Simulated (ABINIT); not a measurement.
# CsSnBr3 (Pm-3m): G0W0 in ABINIT against the exchange cutoff, part 2 of 2

How does the gap of CsSnBr3 (Pm-3m) converge in the exchange cutoff?

ABINIT 10.8.3; PBE and many-body steps on it, plane waves. Known limits of the many-body steps: not at the basis limit; exchange with frozen shells missing; screening runs away on this mesh; no spin-orbit coupling; coarse k mesh.

So far. Step 2 (Screening, 2×2×2 mesh, 172 bands, screening to 130.6 eV): Local fields lower ε∞ by 21 %. The value itself is an artefact of the mesh, where one narrow direct gap carries too much weight. Step 5 (12.8 Ha): The gap on the mesh goes from 0.50 eV to 0.97 eV, a correction of +0.46 eV.

## 6. 22.4 Ha

Level of this step: G0W0 on PBE, plane waves, norm-conserving pseudopotentials (ABINIT).

run.abi reads:

```
acell 3*1.0 Angstrom
rprim 
  5.839005610000 0.000000000000 0.000000000000
  0.000000000000 5.839005610000 0.000000000000
  0.000000000000 0.000000000000 5.839005610000
ntypat 3
znucl 55 50 35
natom 5
typat 1 2 3 3 3
xred 
  0.000000000000 0.000000000000 0.000000000000
  0.500000000000 0.500000000000 0.500000000000
  0.500000000000 0.000000000000 0.500000000000
  0.500000000000 0.500000000000 0.000000000000
  0.000000000000 0.500000000000 0.500000000000
pp_dirpath "pseudos"
pseudos "Cs.upf, Sn.upf, Br.upf"
ecut 32
ngkpt 2 2 2
nshiftk 1
shiftk 0 0 0
kptopt 1
chksymbreak 0
istwfk *1
occopt 1
irdwfk 1
optdriver 4
nband 172
gwcalctyp 0
ecutsigx 22.4
symsigma 1
nkptgw 2
kptgw 
  0.5000000000 0.5000000000 0.5000000000
  0.0000000000 0.0000000000 0.0000000000
bdgw 
  19 25
  20 25
ecuteps 4.8
irdscr 1
ppmodel 1
indata_prefix "in"
outdata_prefix "out"
tmpdata_prefix "tmp"
```

The run is started by

```sh
$ OMP_NUM_THREADS=1 mpirun -n 8 abinit run.abi > log
```

What it wrote:

```text
.Version 10.8.3 of ABINIT. v10.8.2 released Aug 2026.

 Symmetries : space group Pm -3 m (#221); Bravais cP (primitive cubic)
[... echo of the input left out ...]
== DATASET  1 ==================================================================
-   mpi_nproc: 8, omp_nthreads: 1 (-1 if OMP is not activated)

--- !DatasetInfo
iteration_state: {dtset: 1, }
dimensions: {natom: 5, nkpt: 4, mband: 172, nsppol: 1, nspinor: 1, nspden: 1, mpw: 11656, }
cutoff_energies: {ecut:  32.0, pawecutdg:  -1.0, }
[...]
Band     E0 <VxcDFT>   SigX SigC(E0)      Z dSigC/dE  Sig(E)    E-E0       E
[...]
24   6.058  -6.382  -2.748  -3.321   0.826  -0.211  -6.124   0.259   6.316
       25   6.058  -6.382  -2.748  -3.321   0.826  -0.211  -6.124   0.259   6.316

== END DATASET(S) ==============================================================
================================================================================

 -outvars: echo values of variables after computation  --------
           etotal      0.0000000000E+00
            nband         172
             nkpt           4
          spgroup         221
 [... the other variables as echoed above ...]

 Calculation completed.
```

Elapsed: 37 s, on 8 MPI ranks of Intel Xeon Platinum 8488C (Sapphire Rapids), shared host; peak memory 3.1 GiB; 4.9 min of CPU time.

This step gave:

```yaml
g0w0_gap_on_the_points_computed: 0.964 eV
starting_gap_on_the_mesh: 0.5042 eV
k_of_the_valence_top: 0.5, 0.5, 0.5
k_of_the_conduction_bottom: 0.5, 0.5, 0.5
least_direct_g0w0_gap_on_the_computed_points: 0.964 eV
```

Against the run before, the gap moves by −0.003 eV.

## 7. 32 Ha

Changes to run.abi since step 6:

```diff
@@ -29,3 +29,3 @@
 gwcalctyp 0
-ecutsigx 22.4
+ecutsigx 32
 symsigma 1
```

What it wrote:

```text
.Version 10.8.3 of ABINIT. v10.8.2 released Aug 2026.

 Symmetries : space group Pm -3 m (#221); Bravais cP (primitive cubic)
[... echo of the input left out ...]
== DATASET  1 ==================================================================
-   mpi_nproc: 8, omp_nthreads: 1 (-1 if OMP is not activated)

--- !DatasetInfo
iteration_state: {dtset: 1, }
dimensions: {natom: 5, nkpt: 4, mband: 172, nsppol: 1, nspinor: 1, nspden: 1, mpw: 11656, }
cutoff_energies: {ecut:  32.0, pawecutdg:  -1.0, }
[...]
Band     E0 <VxcDFT>   SigX SigC(E0)      Z dSigC/dE  Sig(E)    E-E0       E
[...]
24   6.058  -6.382  -2.748  -3.321   0.826  -0.211  -6.124   0.259   6.316
       25   6.058  -6.382  -2.748  -3.321   0.826  -0.211  -6.124   0.259   6.316

== END DATASET(S) ==============================================================
================================================================================

 -outvars: echo values of variables after computation  --------
           etotal      0.0000000000E+00
            nband         172
             nkpt           4
          spgroup         221
 [... the other variables as echoed above ...]

 Calculation completed.
```

It took 37 s on 8 MPI ranks; peak memory 3.2 GiB; 4.9 min of CPU time.

Numbers from this step:

```
G0W0 gap on the points computed              : 0.964 eV
starting gap on the mesh                     : 0.5042 eV
k of the valence top                         : 0.5, 0.5, 0.5
k of the conduction bottom                   : 0.5, 0.5, 0.5
least direct G0W0 gap on the computed points : 0.964 eV
```

Against the run before, the gap moves by +0.000 eV.

## 8. Side by side

Times are wall times on 8 MPI ranks of Intel Xeon Platinum 8488C (Sapphire Rapids), shared host, good to a factor of about two. A run's time includes the screening step that it read.

| run | mesh | bands | screening cutoff (eV) | DFT gap (eV) | gap on the mesh (eV) | direct (eV) | ε∞ used | time |
| --- | --- | --- | --- | --- | --- | --- | --- | --- |
| 3.2 Ha | 2×2×2 | 172 | 130.6 | 0.504 | 0.605 | 0.605 | 108.31 | 68 s |
| 6.4 Ha | 2×2×2 | 172 | 130.6 | 0.504 | 0.953 | 0.953 | 108.31 | 89 s |
| 12.8 Ha | 2×2×2 | 172 | 130.6 | 0.504 | 0.967 | 0.967 | 108.31 | 89 s |
| 22.4 Ha | 2×2×2 | 172 | 130.6 | 0.504 | 0.964 | 0.964 | 108.31 | 90 s |
| 32 Ha | 2×2×2 | 172 | 130.6 | 0.504 | 0.964 | 0.964 | 108.31 | 90 s |

## 9. Results

| Property | Result |
| --- | --- |
| 3.2 Ha | 0.605 eV |
| 6.4 Ha | 0.953 eV |
| 12.8 Ha | 0.967 eV |
| 22.4 Ha | 0.964 eV |
| 32 Ha | 0.964 eV |
| known limits | not at the basis limit; exchange with frozen shells missing; screening runs away on this mesh; no spin-orbit coupling; coarse k mesh |

What this shows: The setting moved: exchange cutoff. From 3.2 Ha to 32 Ha the gap moves by +0.36 eV. It holds to 0.03 eV from 6.4 Ha on. Bands and screening cutoff are coupled, so a series along one setting does not show full convergence. Below the screening cutoff the correlation part is cut too. Bands and cutoff are finite, so the gap is not at the basis limit. The miss can reach some tenths of an eV and take either sign; the mesh is an error of its own. In the G0W0 runs levels were corrected at 2 k points alone, so a gap called «on the mesh» is the least over those, and an edge elsewhere would be missed. The 2×2×2 mesh is coarse for this cell, which bears on the long-range parts of exchange and screening. This is the ideal cubic cell; many perovskites, halides above all, are cubic only on average, and local tilts or off-centring can widen the gap. The norm-conserving file of at least one element keeps a d shell over frozen s and p shells of the same row. Exchange with those shells is missing from the self-energy, an error of 0.3 to 0.9 eV in cases checked, whose sign depends on which edge lies on those atoms. For the PBE start: On this mesh the RPA ε∞ passes 90, more than nearly any semiconductor shows; a coarse mesh does this where one point with a narrow direct gap carries much weight. The screening is then too strong, and the G0W0 gap should not be taken as the material's. The many-body steps are scalar-relativistic: spin-orbit coupling is not in them.

[Paths, hosts, dates, memory and timing lines, banners, echoed tables and standing remarks are left out of the program output.]

[Logs are printed without paths, hosts, clocks, repeated set-up lines and the standing remarks that a program may print on its own settings, such as how far it seeks lower states.]

[Runs of the session that timed out or met a known fault of the program may be left out.]

[Hosts, paths, dates, database ids (printed as entryN), source tags and the programs' standing remarks are cut or masked in the printed files.]

[G0W0 gaps are taken among the corrected bands and points alone; a level outside them can change the order at an edge.]

[Where the unnamed code stands beside ABINIT at settings called matched, ABINIT's density can come from a denser mesh and the files from another edition; pairs whose starting gaps differed by over 0.03 eV were left out, so agreement reads better than it is.]
